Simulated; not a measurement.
# Charge state −1 of Zr_Zn in ZnO (P6_3mc), part 2 of 2

Aim: the structure, spin and electronic states of Zr_Zn in ZnO (P6_3mc) with charge −1. The model is a cell of 72 host atoms with 1 Zn taken out and 1 Zr put in.

Plane-wave PAW DFT, r2SCAN; relaxation and single points of a defect supercell at fixed charge in a uniform background.

So far: The starting structure; Geometry, r2SCAN.

**3. Single point on the relaxed structure**

Level of this step: plane-wave PAW DFT, r2SCAN; single point of a charged defect supercell on the structure relaxed with r2SCAN; PAW set soft_1.

The relaxed structure is kept and the sampling changed to a 2×2×2 shifted mesh. This run also reports how far each state near the gap is spread, and the spin density at the nuclei.

The sampling is now a 2×2×2 shifted mesh.

The input, qm1_M1.point/input.yaml:

```yaml
crystal:
  checkpoint: "../qm1_M1.relax.run"
  host: checkpoint
total_charge: -1
basis:
  ecutwfc: 500
  xc_grid: 2
hamiltonian:
  xc: r2scan
  pseudopotentials: { kind: paw, paw: { folder: soft_1 } }
kpoints:
  mp_grid: { grid: [2, 2, 2], shift: [0.5, 0.5, 0.5] }
magnetization:
  spin_polarized: true
  initial_magnetization: 1
  spin_locking: { lock_magnetization: hard }
scf:
  occupations: { method: fermi_dirac, width: 0.01 }
  max_iter: 100
output:
  forces: true
  eigenvalues: true
  charged_corrections:
    epsilon: [5.3, 5.3, 5.34]
    static_epsilon: [10.07, 10.07, 10.93]
    defect_position: [0.444444, 0.555556, 0.500209]
  eigenstates: { localisation: true }
  populations: true
  efg: {}
  band_densities: [{ bands: [v1, v1] }, { bands: [c1, c1] }]
  write_density: true
  write_potential: true
  volumetric_format: npy
  elf: true
checkpoint:
  read: "../qm1_M1.relax.run"
  write: "../qm1_M1.point.run"
  compress: false
  write_wavefunctions: false
  write_every: 100000
```

Command:

```bash
dft run input.yaml --threads 4 --pin off --max-ram 15073MiB --backend cpu --events-out ev --progress --plain --runs-dir out
```

Numbers of over 12 decimals in the logs are rounded to 6 here.

What it wrote:

```text
[...]
crystal.checkpoint: the structure is that of <dir>, a `relax` run, at its step 8: its result, under r2scan at a charge of -1 e; 72 atoms read, 0 with a starting moment; crystal.structure_sha256 for this input is
Zr: output.efg is read without spin–orbit coupling, which moves field gradients at and beside such atoms by some per cent and up to a factor of two; PAW files take it under magnetization.noncollinear and magnetization.spin_orbit
[...]
Crystal: 72 atoms, lattice volume = 850.248 Å³
Basis set: ecut = 500 eV, 21561 PW (Γ), exchange–correlation on 144×144×160 points (8 copies of the dense FFT grid, shifted against one another)
Bands: 397, of which v1, the nominal top of the filled ones, is band 325 counted from 1 (324 counted from 0)
Symmetry: 1 space group operations
[...]
k-points: 4 of 8 (time reversal used)
[...]
Stability of the state it starts from, as read at its close in the collinear treatment: not read, because the mixer in use, unlike msr1, does not test its closes by its own steps (another_mixer); its run was given moments
Starting moments: Σ|m| = 1 μB on 72 of 72 sites; this step starts from the density that it was given
[...]
SCF iter  12: F=-141078.761445 eV  HF=-141078.761445 eV  |F-HF|=5.76e-9  |Δ(HF+E_count)|=   4.16e-9  Δρ=7.23e-7 (↑7.23e-7 ↓7.17e-7)  dr2=1.20e-8  dr2_τ=6.24e-11  dr2_m=1.26e-10  M=1.000 μB ∫|m|=1.046 μB  ethr=4.91e-12  ⟨swp⟩=7.0  Hψ=15884  notcnv=0
SCF 1 converged in 12 iterations: F = -141078.761445 eV  dr2 = 1.20e-8
[...]
this state was not tested for a lower state beside it, because the mixer in use, unlike msr1, does not test its closes by its own steps (another_mixer; see scf.mixing.algorithm and scf.lower_state_search)
SCF converged after 12 iterations
Magnetization: 1.0000 μB (325.0000 up, 324.0000 down)
Absolute magnetization: 1.0601 μB (∫|ρ↑−ρ↓|, with the PAW one-centre terms)
[...]
Per-site moments (μB) at R_I (Å): [(0.00140362, 0.808286), (0.00198109, 0.810608), (0.011405, 0.803726), [... 69 left out ...]
Free energy (F): -141078.761445 eV
[...]
Internal energy: -141078.761280 eV  (E = F + TS)
E sigma→0 (E₀):  -141078.761362 eV
Entropy (-TS):   -0.000165 eV (-0.002 meV/atom)
Fermi energy:    10.482096 (↑ 10.549539, ↓ 10.102132) eV
[...]
--- Forces (eV/Å), atoms counted from 1 ---
  atom   1  Zn     0.02588988    -0.00990696     0.00076109
  atom   2  Zn     0.00069977    -0.03693454     0.02844190
  [... 8 atoms left out ...]
  atom  11  O     -0.00275292    -0.05791028     0.01775608
  [... 1 atom left out ...]
  atom  13  Zn    -0.02105326     0.05070900    -0.01580540
  [... 21 atoms left out ...]
  atom  35  O     -0.05858388     0.05844397    -0.06237442
  atom  36  O      0.03528580     0.02852962     0.03589409
  atom  37  Zn     0.04613785     0.00115711    -0.02295613
  atom  38  Zr     0.05400207    -0.00106791     0.10346125
  [... 1 atom left out ...]
  atom  40  O     -0.03979985    -0.03295334     0.00529034
  [... 2 atoms left out ...]
  atom  43  O      0.07082585     0.00828351    -0.04199081
  [... 1 atom left out ...]
  atom  45  Zn    -0.03058548     0.01777483     0.00233925
  atom  46  Zn    -0.04476804     0.02099583     0.01501261
  [... 26 atoms left out ...]
  max |Σ_I F_I| component: 8.54e-3 eV/Å
--- PAW observables at the nuclei: V_zz in 10²¹ V/m², potentials from the cell's mean, atoms counted from 1 ---
  [... 20 lines on atoms farther from the defect left out ...]
  atom  11  O  V_zz =    -2.722135   η = 0.3626   by run symmetry: allowed
            electrostatic potential = -623.670744 V   contact ρ = 2156.876165 e/Å³   contact ρ_s (e/Å³): all electrons +0.351480, valence +0.349050
  [... 2 lines on atoms farther from the defect left out ...]
  atom  13  Zn V_zz =    +5.233447   η = 0.1520   by run symmetry: allowed
[...]
atom  35  O  V_zz =    -2.702032   η = 0.3193   by run symmetry: allowed
[...]
atom  36  O  V_zz =    -0.219889   η = 0.5706   by run symmetry: allowed
[...]
atom  37  Zn V_zz =    +4.874948   η = 0.1478   by run symmetry: allowed
[...]
atom  38  Zr V_zz =    +5.243640   η = 0.1152   by run symmetry: allowed
[...]
atom  40  O  V_zz =    -1.949223   η = 0.1800   by run symmetry: allowed
[...]
atom  43  O  V_zz =    -2.671841   η = 0.3794   by run symmetry: allowed
[...]
atom  45  Zn V_zz =    +5.028862   η = 0.1409   by run symmetry: allowed
[...]
atom  46  Zn V_zz =    +4.681767   η = 0.1780   by run symmetry: allowed
[...]
F Makov-Payne    = n/a  (the rows are of the electrons' constant alone; dft place-levels tells what screens the charge)
[...]
--- Band table (eV; the first three rows and the last of 8) ---
[...]
[... further k-points left out ...]
--- Löwdin populations: 72 sites ---
  site symbol       q [e]    m [muB]
     0     Zn     10.5572     0.0146
     1     Zn     10.5700     0.0207
  [... 8 atoms left out ...]
    10      O      7.0413     0.0085
  [... 1 atom left out ...]
    12     Zn     10.5827     0.0278
  [... 21 atoms left out ...]
    34      O      7.0444     0.0066
    35      O      7.2975     0.0135
    36     Zn     10.5695     0.0177
    37     Zr     10.7242     0.0386
  [... 1 atom left out ...]
    39      O      7.0414     0.0087
  [... 2 atoms left out ...]
    42      O      7.0427     0.0089
  [... 1 atom left out ...]
    44     Zn     10.5765     0.0255
    45     Zn     10.5553     0.0098
  [... 26 atoms left out ...]
  spilling = 0.009110 (of n_electrons = 649.000000)
--- Band densities, each state counted as filled ---
  window                                       electrons  max residual (eV)  cut levels
  bands: [v1, v1]                    1.000000 + 1.000000             1.4e-4           0
  bands: [c1, c1]                    1.000000 + 1.000000             1.6e-4           0
```

Elapsed: 11 min, on 4 threads of Arm Neoverse V1, shared host; peak memory 8.4 GiB.

Under r2SCAN at a 2×2×2 shifted mesh the largest force component on this structure is 0.10 eV/Å, so it isn't at rest in these settings.

States next to the filling edge at the first k-point, on the run's own zero (eigenstates.tsv). The participation number counts the atoms that a state is spread over, of 72; bands count from 0.

| spin | band | energy (eV) | occupation | participation | largest share on | share |
| --- | --- | --- | --- | --- | --- | --- |
| down | 318 | 6.762 | 1.00 | 48.3 | O15 | 0.04 |
| down | 319 | 6.778 | 1.00 | 49.8 | O31 | 0.05 |
| down | 320 | 6.795 | 1.00 | 44.0 | O63 | 0.04 |
| down | 321 | 6.925 | 1.00 | 51.6 | O20 | 0.04 |
| down | 322 | 7.014 | 1.00 | 44.6 | O55 | 0.05 |
| down | 323 | 9.731 | 1.00 | 70.8 | O36 | 0.02 |
| down | 324 | 10.547 | 0.00 | 56.1 | Zn34 | 0.04 |
| down | 325 | 10.638 | 0.00 | 59.5 | O19 | 0.03 |
| down | 326 | 10.896 | 0.00 | 67.8 | Zr38 | 0.03 |
| down | 327 | 11.355 | 0.00 | 4.2 | Zr38 | 0.47 |
| down | 328 | 11.399 | 0.00 | 3.3 | Zr38 | 0.54 |
| up | 319 | 6.759 | 1.00 | 50.6 | O31 | 0.05 |
| up | 320 | 6.777 | 1.00 | 44.9 | O31 | 0.04 |
| up | 321 | 6.904 | 1.00 | 51.7 | O20 | 0.04 |
| up | 322 | 6.995 | 1.00 | 44.5 | O55 | 0.05 |
| up | 323 | 9.688 | 1.00 | 70.6 | O36 | 0.02 |
| up | 324 | 10.485 | 1.00 | 55.6 | Zn34 | 0.04 |
| up | 325 | 10.611 | 0.00 | 59.7 | O19 | 0.03 |
| up | 326 | 10.855 | 0.00 | 67.6 | Zr38 | 0.03 |
| up | 327 | 11.326 | 0.00 | 5.4 | Zr38 | 0.42 |
| up | 328 | 11.377 | 0.00 | 3.7 | Zr38 | 0.50 |
| up | 329 | 11.445 | 0.00 | 16.2 | Zr38 | 0.22 |

Valence electrons by atom (Löwdin), nearest atoms first, with the excess over far atoms of the same element, which can also hold differences between inequivalent host sites (the log counts sites from 0):

| atom | distance from the centre (Å) | electrons | excess |
| --- | --- | --- | --- |
| Zr38 | 0.16 | 10.724 | - |
| O40 | 1.83 | 7.041 | -0.287 |
| O43 | 2.01 | 7.043 | -0.285 |
| O35 | 2.03 | 7.044 | -0.284 |
| O11 | 2.03 | 7.041 | -0.287 |
| O36 | 3.02 | 7.298 | -0.030 |
| Zn45 | 3.27 | 10.577 | 0.014 |
| Zn37 | 3.28 | 10.569 | 0.007 |

The atoms' spheres hold 0.45 of the 1 μB, none over 0.02 μB.

Isotropic hyperfine couplings from the contact spin densities (Fermi contact term with core polarisation, no dipolar part), the largest:

| atom | isotope | distance from the centre (Å) | contact spin density (e/Å³) | A (MHz) |
| --- | --- | --- | --- | --- |
| Zn34 | 67Zn | 5.11 | 1.93 | 80.3 |
| O36 | 17O | 3.02 | 0.888 | -79.8 |
| O15 | 17O | 4.98 | 0.739 | -66.4 |
| O47 | 17O | 4.97 | 0.714 | -64.2 |
| O8 | 17O | 3.77 | 0.655 | -58.8 |
| O72 | 17O | 3.77 | 0.620 | -55.7 |
| O51 | 17O | 4.99 | 0.620 | -55.7 |
| Zn13 | 67Zn | 3.28 | 1.23 | 50.9 |
| O39 | 17O | 4.98 | 0.566 | -50.9 |
| Zn70 | 67Zn | 3.33 | 1.20 | 49.8 |

Spin density in the ac plane at fractional y = 0.556, through the centre, with atoms of Zn and O and Zr within 0.45 Å of it.

Values in units of 1e-2 e/Å³, 13 rows by 16 columns, each cell a mean:
```
 0.0  0.0  0.1  0.1  0.0  0.0  0.1  0.0  0.1  0.0  0.0  0.1  0.1  0.0  0.0  0.0
 0.0  0.1  0.1  0.1  0.1  0.1  0.2  0.3  0.1  0.1  0.1  0.1  0.1  0.0  0.0  0.0
 0.0  0.0  0.0  0.1  0.3  0.3  0.1  0.1  0.2  0.3  0.2  0.0  0.0  0.0  0.0  0.0
 0.0  0.8  1.2  0.0  0.2  0.1  0.5  1.2  0.1  0.1  0.1  0.3  1.4  0.2  0.0  0.1
 0.1  0.7  0.7  0.0  0.1  0.0  0.2  0.6  0.1  0.1  0.0  0.2  1.0  0.3  0.0  0.1
 0.1  0.0  0.0  0.1  0.1  0.1  0.1  0.3  0.1  0.1  0.1  0.1  0.0  0.0  0.1  0.1
 0.0 -0.1  0.0  0.1  0.1  0.1  0.1  0.2  0.1  0.1  0.1  0.1  0.0  0.0  0.0  0.0
 0.1  0.1  0.1  0.1  0.0  0.1  0.2  0.3  0.1  0.0  0.0  0.1  0.1  0.1  0.0  0.0
 0.0  0.0  0.1  0.1  0.1  0.2  0.2  0.2  0.2  0.2  0.1  0.1  0.0  0.0  0.0  0.0
 0.1  0.2  0.2  0.1  0.3  0.1  0.2  0.5  0.1  0.2  0.2  0.1  0.4  0.1  0.1  0.1
 0.1  1.1  1.8  0.0  0.2  0.1  0.9  2.4  0.2  0.2  0.1  0.5  2.1  0.4  0.1  0.1
 0.0  0.1  0.1  0.1  0.2  0.3  0.2  0.1  0.3  0.3  0.1  0.0  0.1  0.0  0.0  0.0
 0.0 -0.1  0.0  0.2  0.2  0.3  0.1 -0.3  0.3  0.2  0.1  0.1  0.0  0.0  0.0  0.0
```
Columns run along a (9.7 Å), rows up along c (10.4 Å). Atoms in or near the plane, at fractional coordinates: Zn at (0.11, 0.00), O at (0.11, 0.19), Zn at (0.10, 0.50), O at (0.11, 0.69), Zn at (0.44, 0.01), O at (0.44, 0.21), Zr at (0.44, 0.48), O at (0.44, 0.68), Zn at (0.78, 0.00), O at (0.78, 0.19), Zn at (0.79, 0.50), O at (0.78, 0.69).

Valence density in the ac plane at fractional y = 0.556, through the centre, with atoms of Zn and O and Zr within 0.45 Å of it. It is the smooth field of the valence electrons, not physical close to the nuclei.

Values in e/Å³, 13 rows by 16 columns, each cell a mean:
```
 0  6  4  0  0  0  2  4  1  0  0  1  8  2  0  0
 0  0  0  0  0  0  0  0  0  0  0  0  0  0  0  0
 0  0  0  0  0  0  0  0  0  0  0  0  0  0  0  0
 1  4  3  1  0  0  2  3  1  0  0  1  5  2  0  0
 0  3  2  0  0  0  2  4  1  0  0  1  3  1  0  0
 0  3  2  0  0  0  1  2  1  0  0  0  3  1  0  0
 1 16  7  0  0  1  3  4  2  0  0  1 17  6  0  0
 0  1  0  0  0  0  1  2  1  0  0  0  1  0  0  0
 0  0  0  0  0  0  0  0  0  0  0  0  0  0  0  0
 0  1  1  0  0  0  2  3  1  0  0  0  1  1  0  0
 1  5  4  0  0  0  2  4  1  0  0  1  6  3  0  0
 0  1  1  0  0  0  0  1  0  0  0  0  1  1  0  0
 1 11  8  0  0  0  6 17  1  0  0  1 15  3  0  0
```
Columns run along a (9.7 Å), rows up along c (10.4 Å). Atoms in or near the plane, at fractional coordinates: Zn at (0.11, 0.00), O at (0.11, 0.19), Zn at (0.10, 0.50), O at (0.11, 0.69), Zn at (0.44, 0.01), O at (0.44, 0.21), Zr at (0.44, 0.48), O at (0.44, 0.68), Zn at (0.78, 0.00), O at (0.78, 0.19), Zn at (0.79, 0.50), O at (0.78, 0.69).

Electrostatic potential energy in the ac plane at fractional y = 0.556, through the centre, with atoms of Zn and O and Zr within 0.45 Å of it. With pseudopotentials it is smooth inside the atoms' cores, unlike the true potential.

Values in eV, 13 rows by 16 columns, each cell a mean:
```
  0 -32 -28   3  11   8 -15 -27  -2  10  10 -10 -35 -18   8  11
 11   9   9  11  11  11  10  10  11  11  11  10   8  10  11  11
 10  11  11   9   5   8  11  11  10   6   7  10  11  11   8   6
  6 -21 -18   7   5   8  -6 -16   4   5   6  -1 -26  -6   7   4
  9 -14 -11  10  10  10 -12 -26   2  10  11   3 -17  -2  11  11
  1 -22 -14   7  10   4 -13 -20  -3   8  10   0 -23 -13   8  10
-12 -48 -39   2   8  -5 -44 -51 -27   5   9 -15 -48 -37   4  10
  7  -5  -1   9  10   3 -19 -27  -8   7  10   6  -5   1  10  11
 11  11  11  11  10   9   8   7   8   9  10  11  11  11  10  10
  8  -1   2   8   4   8  -4 -14   5   6   5   8  -2   5   6   3
  5 -30 -23   8   8   9 -12 -26   2   8   8  -3 -33 -14   9   8
 10  -1   1  10  11  10   3  -3   7  11  11   8  -3   5  11  11
 -4 -41 -37   1  11   4 -35 -48 -15  10   9 -17 -45 -27   7  11
```
Columns run along a (9.7 Å; values clipped at the 3rd and 97th percentile), rows up along c (10.4 Å). Atoms in or near the plane, at fractional coordinates: Zn at (0.11, 0.00), O at (0.11, 0.19), Zn at (0.10, 0.50), O at (0.11, 0.69), Zn at (0.44, 0.01), O at (0.44, 0.21), Zr at (0.44, 0.48), O at (0.44, 0.68), Zn at (0.78, 0.00), O at (0.78, 0.19), Zn at (0.79, 0.50), O at (0.78, 0.69).

**4. Results**

| Item | Value |
| --- | --- |
| charge | −1 |
| total moment | 1.00 μB, locked in the input |
| energy gained in the first finished relaxation of this state as set up | 1.56 eV, from the randomly displaced start |
| largest displacement from the ideal sites | 0.22 Å |
| neighbours of Zr38 | O 1.98, O 1.98, O 1.98, O 1.99, O 2.86, Zn 3.21, Zn 3.22, Zn 3.22 Å |
| move of Zr38 off its site | 0.16 Å |
| states at the filling edge | highest filled above lowest empty |

What this shows: At charge −1 the cell relaxes by 1.56 eV from its start (a figure that depends in part on that start) in its first finished relaxation; after the last one (r2SCAN) atoms stand up to 0.22 Å from the ideal sites. The energy fell by 1.560 eV from the randomly displaced start; against the sites as typed, O36 ends farthest off, by 0.22 Å, once the mean shift is taken out. Under r2SCAN at a 2×2×2 shifted mesh, the highest filled level lies above the lowest empty one, over k-points or spin channels, under a smearing of 0.01 eV. Under r2SCAN the spin or a carrier reads as spread out; as far as it is, those hyperfine couplings shrink as the cell grows and aren't those of a centre alone. What this leaves open: r2SCAN makes the gap too small and tends to spread out bound carriers; force components of up to 0.10 eV/Å remain in a run at the final settings.

[Logs are printed without paths, hosts, clocks, repeated set-up lines and the standing remarks that a program may print on its own settings, such as how far it seeks lower states.]

[Hosts, paths, dates, database ids (printed as entryN), source tags and the programs' standing remarks are cut or masked in the printed files.]

[A defect's name tells the site on which it was built; relaxed atoms can leave that site.]

[For some hosts the program warned that the k-mesh of the response run may be too coarse for force constants and the static dielectric constant; such warnings are not shown here.]
